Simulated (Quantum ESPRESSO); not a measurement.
# Bands by layer and vacuum level of the (100) face of wurtzite CdS (20-atom slab)

Aim: the bands that angle-resolved photoemission would see on the (100) face of wurtzite CdS (20-atom slab), and the vacuum level. Spin–orbit coupling is left out of the bands unless a step names it.

Main program and level: Quantum ESPRESSO 7.5; DFT, PBEsol, plane waves, ultrasoft GBRV pseudopotentials, scalar-relativistic.

## Step 1: Starting point

The cell holds 20 atoms: 10 Cd and 10 S. Cell: a = 4.150 Å, b = 6.737 Å, c = 28.574 Å, α = 90.0°, β = 90.0°, γ = 90.0°. It derives from CdS. How the cell was made: stoichiometric; both faces alike; atoms in the cell: 20. Regions: L1, 2 atoms (1 Cd and 1 S); L2, 2 atoms (1 Cd and 1 S); L3, 2 atoms (1 S and 1 Cd); mid, 4 atoms (2 Cd and 2 S); rest, 10 atoms (5 Cd and 5 S). Vacuum lies along c.

## Step 2: Self-consistent run

The self-consistent run comes first.

Contents of scf.in:

```
&control
  calculation = 'scf'
  prefix = 'pes'
  outdir = './tmp'
  pseudo_dir = './pp'
  tprnfor = .true.
/
&system
  ibrav = 0
  nat = 20
  ntyp = 2
  ecutwfc = 40.0
  ecutrho = 200.0
  occupations = 'smearing'
  nbnd = 117
  smearing = 'fd'
  degauss = 0.00147
/
&electrons
  conv_thr = 1.2e-07
  mixing_beta = 0.3
  electron_maxstep = 120
  mixing_mode = 'local-TF'
/
ATOMIC_SPECIES
Cd 112.4140 cd_pbesol_v1.uspp.F.UPF
S 32.0600 s_pbesol_v1.4.uspp.F.UPF
CELL_PARAMETERS angstrom
 4.149999760 0.000000000 0.000000000
 0.000000000 6.736997560 0.000000000
 0.000000000 0.000000000 28.574022390
ATOMIC_POSITIONS crystal
Cd 1.000000000 0.451663320 0.750666650
S 1.000000000 0.111339320 0.776290920
Cd 0.500000000 0.013981980 0.732951330
S 0.500000000 0.629495690 0.728022580
Cd 0.500000000 0.496243200 0.644309920
S 0.500000000 0.121959260 0.646673970
Cd 1.000000000 0.000000000 0.604815640
S 1.000000000 0.625000000 0.604815640
Cd 1.000000000 0.500000000 0.520963130
S 1.000000000 0.125000000 0.520963130
Cd 0.500000000 0.000000000 0.479036870
S 0.500000000 0.625000000 0.479036870
Cd 0.500000000 0.500000000 0.395184360
S 0.500000000 0.125000000 0.395184360
Cd 1.000000000 -0.003756800 0.355690080
S 1.000000000 0.621959260 0.353326030
Cd 1.000000000 0.513981980 0.267048670
S 1.000000000 0.129495690 0.271977420
Cd 0.500000000 -0.048336680 0.249333350
S 0.500000000 0.611339320 0.223709080
K_POINTS automatic
6 4 1 0 0 0
```

Launch:

```sh
> OMP_NUM_THREADS=1 mpirun -n 8 pw.x -nk 2 -in scf.in > scf.out
```

What it wrote:

```text
Program PWSCF v.7.5 starts

     This program is part of the open-source Quantum ESPRESSO suite
     for quantum simulation of materials; please cite
         "P. Giannozzi et al., J. Phys.:Condens. Matter 21 395502 (2009);
         "P. Giannozzi et al., J. Phys.:Condens. Matter 29 465901 (2017);
         "P. Giannozzi et al., J. Chem. Phys. 152 154105 (2020);
          URL
     in publications or presentations arising from this work. More details at

     Parallel version (MPI & OpenMP), running on       8 processor cores
     Number of MPI processes:                 8
     Threads/MPI process:                     1

     MPI processes distributed on     1 nodes
     96790 MiB available memory on the printing compute node when the environment starts

     Current dimensions of program PWSCF are:
     Max number of different atomic species (ntypx) = 10
     Max number of k-points (npk) =  40000
     Max angular momentum in pseudopotentials (lmaxx) =  4
     Message from routine setup:
     using ibrav=0 with symmetry is DISCOURAGED, use correct ibrav instead

     K-points division:     npool     =       2
     R & G space division:  proc/nbgrp/npool/nimage =       4
     Subspace diagonalization in iterative solution of the eigenvalue problem:
     a serial algorithm will be used

     Parallelization info
     --------------------
     sticks:   dense  smooth     PW     G-vecs:    dense   smooth      PW
     Min         397     316     91                64405    46046    7137
     Max         399     317     92                64411    46057    7150
     Sum        1591    1265    367               257629   184201   28579

     Using Slab Decomposition

     bravais-lattice index     =            0
     lattice parameter (alat)  =       7.8424  a.u.
     unit-cell volume          =    5391.1628 (a.u.)^3
     number of atoms/cell      =           20
     number of atomic types    =            2
     number of electrons       =       180.00
     number of Kohn-Sham states=          117
     kinetic-energy cutoff     =      40.0000  Ry
     charge density cutoff     =     200.0000  Ry
     scf convergence threshold =      1.2E-07
     mixing beta               =       0.3000
     number of iterations used =            8  local-TF  mixing
     Exchange-correlation= SLA  PW   PSX  PSC
                           (   1   4  10   8   0   0   0)

     celldm(1)=   7.842363  celldm(2)=   0.000000  celldm(3)=   0.000000
     celldm(4)=   0.000000  celldm(5)=   0.000000  celldm(6)=   0.000000

     crystal axes: (cart. coord. in units of alat)
               a(1) = (   1.000000   0.000000   0.000000 )
               a(2) = (   0.000000   1.623373   0.000000 )
               a(3) = (   0.000000   0.000000   6.885307 )

     reciprocal axes: (cart. coord. in units 2 pi/alat)
               b(1) = (  1.000000  0.000000  0.000000 )
               b(2) = (  0.000000  0.616001  0.000000 )
               b(3) = (  0.000000  0.000000  0.145237 )

     PseudoPot. # 1 for Cd read from file:
     ./pp/cd_pbesol_v1.uspp.F.UPF
     Pseudo is Ultrasoft + core correction, Zval = 12.0
     Generated by new atomic code, or converted to UPF format
     Using radial grid of  889 points,  6 beta functions with:
                l(1) =   0
                l(2) =   0
                l(3) =   1
                l(4) =   1
                l(5) =   2
                l(6) =   2
     Q(r) pseudized with  6 coefficients,  rinner =    1.000   1.000   1.000
                                                       1.000   1.000

     PseudoPot. # 2 for S  read from file:
     ./pp/s_pbesol_v1.4.uspp.F.UPF
     Pseudo is Ultrasoft + core correction, Zval =  6.0
     Generated by new atomic code, or converted to UPF format
     Using radial grid of  907 points,  6 beta functions with:
                l(1) =   0
                l(2) =   0
                l(3) =   1
                l(4) =   1
                l(5) =   2
                l(6) =   2
     Q(r) pseudized with  8 coefficients,  rinner =    1.300   1.300   1.300
                                                       1.300   1.300

     atomic species   valence    mass     pseudopotential
     Cd               12.00   112.41400     Cd( 1.00)
     S                 6.00    32.06000     S ( 1.00)

      4 Sym. Ops. (no inversion) found ( 2 have fractional translation)

   Cartesian axes

     site n.     atom                  positions (alat units)
         1        Cd     tau(   1) = (   1.0000000   0.7332180   5.1685703  )
         2        S      tau(   2) = (   1.0000000   0.1807452   5.3450013  )
         3        Cd     tau(   3) = (   0.5000000   0.0226980   5.0465949  )
         4        S      tau(   4) = (   0.5000000   1.0219063   5.0126590  )
         5        Cd     tau(   5) = (   0.5000000   0.8055878   4.4362716  )
         6        S      tau(   6) = (   0.5000000   0.1979854   4.4525488  )
         7        Cd     tau(   7) = (   1.0000000   0.0000000   4.1643414  )
         8        S      tau(   8) = (   1.0000000   1.0146081   4.1643414  )
         9        Cd     tau(   9) = (   1.0000000   0.8116865   3.5869911  )
        10        S      tau(  10) = (   1.0000000   0.2029216   3.5869911  )
        11        Cd     tau(  11) = (   0.5000000   0.0000000   3.2983159  )
        12        S      tau(  12) = (   0.5000000   1.0146081   3.2983159  )
        13        Cd     tau(  13) = (   0.5000000   0.8116865   2.7209656  )
        14        S      tau(  14) = (   0.5000000   0.2029216   2.7209656  )
        15        Cd     tau(  15) = (   1.0000000  -0.0060987   2.4490354  )
        16        S      tau(  16) = (   1.0000000   1.0096719   2.4327582  )
        17        Cd     tau(  17) = (   1.0000000   0.8343845   1.8387121  )
        18        S      tau(  18) = (   1.0000000   0.2102198   1.8726480  )
        19        Cd     tau(  19) = (   0.5000000  -0.0784685   1.7167367  )
        20        S      tau(  20) = (   0.5000000   0.9924317   1.5403057  )

     number of k points=    12  Fermi-Dirac smearing, width (Ry)=  0.0015
                       cart. coord. in units 2pi/alat
        k(    1) = (   0.0000000   0.0000000   0.0000000), wk =   0.0833333
        k(    2) = (   0.0000000   0.1540003   0.0000000), wk =   0.1666667
        k(    3) = (   0.0000000  -0.3080007   0.0000000), wk =   0.0833333
        k(    4) = (   0.1666667   0.0000000   0.0000000), wk =   0.1666667
        k(    5) = (   0.1666667   0.1540003   0.0000000), wk =   0.3333333
        k(    6) = (   0.1666667  -0.3080007   0.0000000), wk =   0.1666667
[...]
estimated scf accuracy    <       0.00000432 Ry

     iteration # 14     ecut=    40.00 Ry     beta= 0.30
     Davidson diagonalization with overlap
     ethr =  2.40E-09,  avg # of iterations =  3.5

     negative rho (up, down):  2.075E-01 0.000E+00

     total cpu time spent up to now is       86.3 secs

     total energy              =   -1385.76765464 Ry
     estimated scf accuracy    <       0.00000249 Ry

     iteration # 15     ecut=    40.00 Ry     beta= 0.30
     Davidson diagonalization with overlap
     ethr =  1.38E-09,  avg # of iterations =  2.2

     negative rho (up, down):  2.075E-01 0.000E+00

     total cpu time spent up to now is       91.4 secs

     total energy              =   -1385.76765458 Ry
     estimated scf accuracy    <       0.00000135 Ry

     iteration # 16     ecut=    40.00 Ry     beta= 0.30
     Davidson diagonalization with overlap
     ethr =  7.48E-10,  avg # of iterations =  2.0

     negative rho (up, down):  2.075E-01 0.000E+00

     total cpu time spent up to now is       96.1 secs

     total energy              =   -1385.76765451 Ry
     estimated scf accuracy    <       0.00000056 Ry

     iteration # 17     ecut=    40.00 Ry     beta= 0.30
     Davidson diagonalization with overlap
     ethr =  3.12E-10,  avg # of iterations =  2.5

     negative rho (up, down):  2.076E-01 0.000E+00

     total cpu time spent up to now is      101.4 secs

     total energy              =   -1385.76765448 Ry
     estimated scf accuracy    <       0.00000033 Ry

     iteration # 18     ecut=    40.00 Ry     beta= 0.30
     Davidson diagonalization with overlap
     ethr =  1.81E-10,  avg # of iterations =  2.0

     negative rho (up, down):  2.076E-01 0.000E+00

     total cpu time spent up to now is      106.0 secs

     End of self-consistent calculation

          k = 0.0000 0.0000 0.0000 ( 22975 PWs)   bands (ev):

   -11.2410 -11.1839 -11.0598 -10.9530 -10.8421 -10.7719 -10.7208 -10.6622
   -10.3034 -10.3032  -6.7299  -6.7295  -6.5668  -6.5619  -6.5519  -6.5492
    -6.5478  -6.5460  -6.5148  -6.4904  -6.4766  -6.4679  -6.4272  -6.4266
    -6.4080  -6.3838  -6.3704  -6.3642  -6.3325  -6.3302  -6.3228  -6.2954
    -6.2650  -6.2334  -6.2197  -6.1825  -6.1787  -6.1488  -6.1479  -6.1468
    -6.1410  -6.1354  -6.0932  -6.0864  -6.0811  -6.0558  -6.0394  -6.0239
    -6.0083  -5.9747  -5.8822  -5.8814  -5.7909  -5.7908  -5.7851  -5.6818
    -5.6179  -5.6050  -5.5466  -5.5205  -3.3165  -3.1769  -3.0177  -2.6205
    -2.5970  -2.0464  -1.7952  -1.7705  -1.4233  -1.1146  -0.7716  -0.7228
    -0.6022  -0.2955  -0.1925  -0.0007   0.0153   0.0866   0.2329   0.3901
     0.4252   0.6295   0.6350   0.6919   0.8856   0.9024   0.9694   1.0310
     1.1826   1.2218   2.4583   3.0266   3.6532   4.0059   4.2488   4.5081
     4.6493   4.8323   4.9414   4.9941   5.9251   5.9441   6.2444   6.4300
     6.6036   6.9004   7.0627   7.2963   7.4781   7.4846   7.5736   7.8125
     7.8293   7.8594   7.9290   8.0648   8.2884

          k = 0.0000 0.1540 0.0000 ( 23032 PWs)   bands (ev):

   -11.1825 -11.1374 -11.0246 -10.9290 -10.8267 -10.8233 -10.7594 -10.6892
   -10.3192 -10.3191  -6.7184  -6.7181  -6.5544  -6.5540  -6.5492  -6.5352
[...]
7.6713   7.7230   7.7980   8.0275   8.0639

          k = 0.0000-0.3080 0.0000 ( 23010 PWs)   bands (ev):

[...]
7.6345   7.6345   7.8967   7.8968   7.9541

          k = 0.1667 0.0000 0.0000 ( 23012 PWs)   bands (ev):

[...]
7.8221   7.8793   7.9033   8.0735   8.0941

          k = 0.1667 0.1540 0.0000 ( 22990 PWs)   bands (ev):

[...]
7.5349   7.6112   7.6975   7.7875   7.8099

          k = 0.1667-0.3080 0.0000 ( 23038 PWs)   bands (ev):

[...]
7.6767   7.6767   7.8232   7.8237   7.8884

          k = 0.3333 0.0000 0.0000 ( 23048 PWs)   bands (ev):

[...]
7.8556   7.9781   8.0126   8.1704   8.3789

          k = 0.3333 0.1540 0.0000 ( 23055 PWs)   bands (ev):

[...]
7.6960   7.8091   7.9689   8.0804   8.1450

          k = 0.3333-0.3080 0.0000 ( 23102 PWs)   bands (ev):

[...]
7.7532   7.7532   8.0312   8.0325   8.1316

          k =-0.5000 0.0000 0.0000 ( 23064 PWs)   bands (ev):

[...]
7.9103   7.9104   8.0560   8.0561   8.8279

          k =-0.5000 0.1540 0.0000 ( 23068 PWs)   bands (ev):

[...]
7.9491   7.9491   8.2038   8.2039   8.5277

          k =-0.5000-0.3080 0.0000 ( 23024 PWs)   bands (ev):

[...]
-5.8428  -5.8428  -5.7591  -5.7591  -5.7230  -5.7230  -5.6911  -5.6911
    -5.6042  -5.6042  -5.4871  -5.4871  -3.0638  -3.0638  -3.0035  -3.0035
    -2.9062  -2.9062  -2.7908  -2.7908  -2.6939  -2.6939  -0.7609  -0.7609
    -0.7482  -0.7482  -0.4160  -0.4160  -0.3774  -0.3774  -0.2037  -0.2037
    -0.1785  -0.1785  -0.1389  -0.1389  -0.0970  -0.0970  -0.0417  -0.0417
     0.2355   0.2355   4.4173   4.4173   4.6523   4.6523   4.8542   4.8542
     5.0581   5.0581   5.2621   5.2621   5.9194   5.9194   6.3165   6.3165
     6.4754   6.4754   6.6615   6.6615   6.7525   6.7525   7.8951   7.8951
     8.0497   8.0497   8.2904   8.2904   8.7381

     the Fermi energy is     1.9917 ev

!    total energy              =   -1385.76765441 Ry
     estimated scf accuracy    <       0.00000011 Ry
     smearing contrib. (-TS)   =      -0.00000000 Ry
     internal energy E=F+TS    =   -1385.76765441 Ry

     The total energy is F=E-TS. E is the sum of the following terms:
     one-electron contribution =   -6002.23850486 Ry
     hartree contribution      =    3105.99373349 Ry
     xc contribution           =    -474.03585197 Ry
     ewald contribution        =    1984.51296893 Ry

     convergence has been achieved in  18 iterations

     negative rho (up, down):  2.076E-01 0.000E+00

     Forces acting on atoms (cartesian axes, Ry/au):

     atom    1 type  1   force =     0.00000000   -0.00212168    0.00051175
     atom    2 type  2   force =     0.00000000   -0.00099658   -0.00056917
     atom    3 type  1   force =     0.00000000   -0.00109346    0.00123460
     atom    4 type  2   force =     0.00000000    0.00185630    0.00044534
     atom    5 type  1   force =     0.00000000    0.00108588   -0.00032376
     atom    6 type  2   force =     0.00000000   -0.00033495   -0.00049934
     atom    7 type  1   force =     0.00000000    0.00354809    0.00058693
     atom    8 type  2   force =     0.00000000   -0.00178721   -0.00564080
     atom    9 type  1   force =     0.00000000    0.00252073   -0.00091761
     atom   10 type  2   force =     0.00000000   -0.00267711   -0.00084508
     atom   11 type  1   force =     0.00000000    0.00252073    0.00091761
     atom   12 type  2   force =     0.00000000   -0.00267711    0.00084508
     atom   13 type  1   force =     0.00000000    0.00354809   -0.00058693
     atom   14 type  2   force =     0.00000000   -0.00178721    0.00564080
     atom   15 type  1   force =     0.00000000    0.00108588    0.00032376
     atom   16 type  2   force =     0.00000000   -0.00033495    0.00049934
     atom   17 type  1   force =     0.00000000   -0.00109346   -0.00123460
     atom   18 type  2   force =     0.00000000    0.00185630   -0.00044534
     atom   19 type  1   force =    -0.00000000   -0.00212168   -0.00051175
     atom   20 type  2   force =     0.00000000   -0.00099658    0.00056917

     Total force =     0.012419     Total SCF correction =     0.000891

     XML data file, charge density, pseudopotentials, collected wavefunctions

     Called by init_run:

     Called by electrons:

     Called by c_bands:

     Called by *egterg:

     Called by h_psi:
                                        0.00s GPU  (     558 calls)

     General routines

     Parallel routines

=------------------------------------------------------------------------------=
   JOB DONE.
=------------------------------------------------------------------------------=
```

The job ended after 1.8 min (8 MPI ranks of AMD EPYC 9B45 (Zen 5), shared host; 14 min of CPU time).

This step gave:

```
free energy       : -18854.3294 eV
Fermi energy      : 1.992 eV
gap on the k-mesh : 1.236 eV
```

## Step 3: Planar potential and vacuum level

pp.x writes the bare plus Hartree potential and average.x takes its planar mean, whose flat part in the vacuum is the vacuum level.

Contents of pp.in:

```
&inputpp
  prefix = 'pes'
  outdir = './tmp'
  filplot = 'v.dat'
  plot_num = 11
/
```

Contents of average.in:

```
1
v.dat
1.0
400
3
3.779
```

Launch:

```sh
> OMP_NUM_THREADS=1 pp.x -in pp.in > pp.out
> OMP_NUM_THREADS=1 average.x < average.in > average.out
```

What it wrote:

```text
[banner, memory and clock lines left out]
Program POST-PROC v.7.5 starts

          URL

     ./tmp/pes.save/

     IMPORTANT: XC functional enforced from input :
     Exchange-correlation= PBESOL
                           (   1   4  10   8   0   0   0)
     Any further DFT definition will be discarded
     Please, verify this is what you really want

     G-vector sticks info

     Check: negative core charge=   -0.000001

     negative rho (up, down):  2.076E-01 0.000E+00

     Calling punch_plot, plot_num =  11
     Writing data to file  v.dat
     Message from routine chdens:
     namelist plot not found or invalid, exiting
```

It took 3.6 s on 1 MPI rank.

This step gave:

```yaml
ionisation_potential_upper_face: 5.936 eV
upper_vacuum_level_less_the_lowest_empty_level_kohn_sham_affinity: 4.699 eV
ionisation_potential_lower_face: 5.936 eV
```

The planar mean, electrostatic potential oscillates, so the rows of the table below give means over windows of 1.79 Å about each position, cut where the curve ends. Its maxima inside the range that stand out by 2 % of the span (Å: eV): 8.9: 3.55, 10.7: -5.29, 12.5: 3.52, 14.3: -4.91, 16.1: 3.52, 17.9: -5.29, 19.6: 3.55. Its minima: 7.6: -8.57, 10.2: -6.21, 11.2: -6.34, 13.8: -6.14, 14.8: -6.14, 17.4: -6.34, 18.4: -6.21, 21.0: -8.57.

From the valence-band maximum. Table of planar mean, electrostatic potential by z; means over each step:

z (Å), planar mean, electrostatic potential (eV) and a bar from the least value:
```
     0.90       5.94 ##############################
     2.69       5.93 ##############################
     4.47       5.77 #############################
     6.27      -1.10 ########
     8.05      -3.31 #
     9.84      -2.48 ####
    11.63      -2.25 ####
    13.43      -2.50 ####
    15.21      -2.19 #####
    17.00      -2.57 ###
    18.79      -2.15 #####
    20.59      -3.67 
    22.38      -0.68 #########
    24.16       5.80 ##############################
    25.96       5.93 ##############################
    27.75       5.94 ##############################
```

[end of part 1 of 5]

[Logs are printed without paths, hosts, clocks, repeated set-up lines and the standing remarks that a program may print on its own settings, such as how far it seeks lower states.]

[Hosts, paths, dates, database ids (printed as entryN), source tags and the programs' standing remarks are cut or masked in the printed files.]

[Maps of the electrostatic potential energy from the unnamed code leave out the sawtooth potential of an applied field or a dipole correction, so their vacuum need not be flat; work functions include it.]
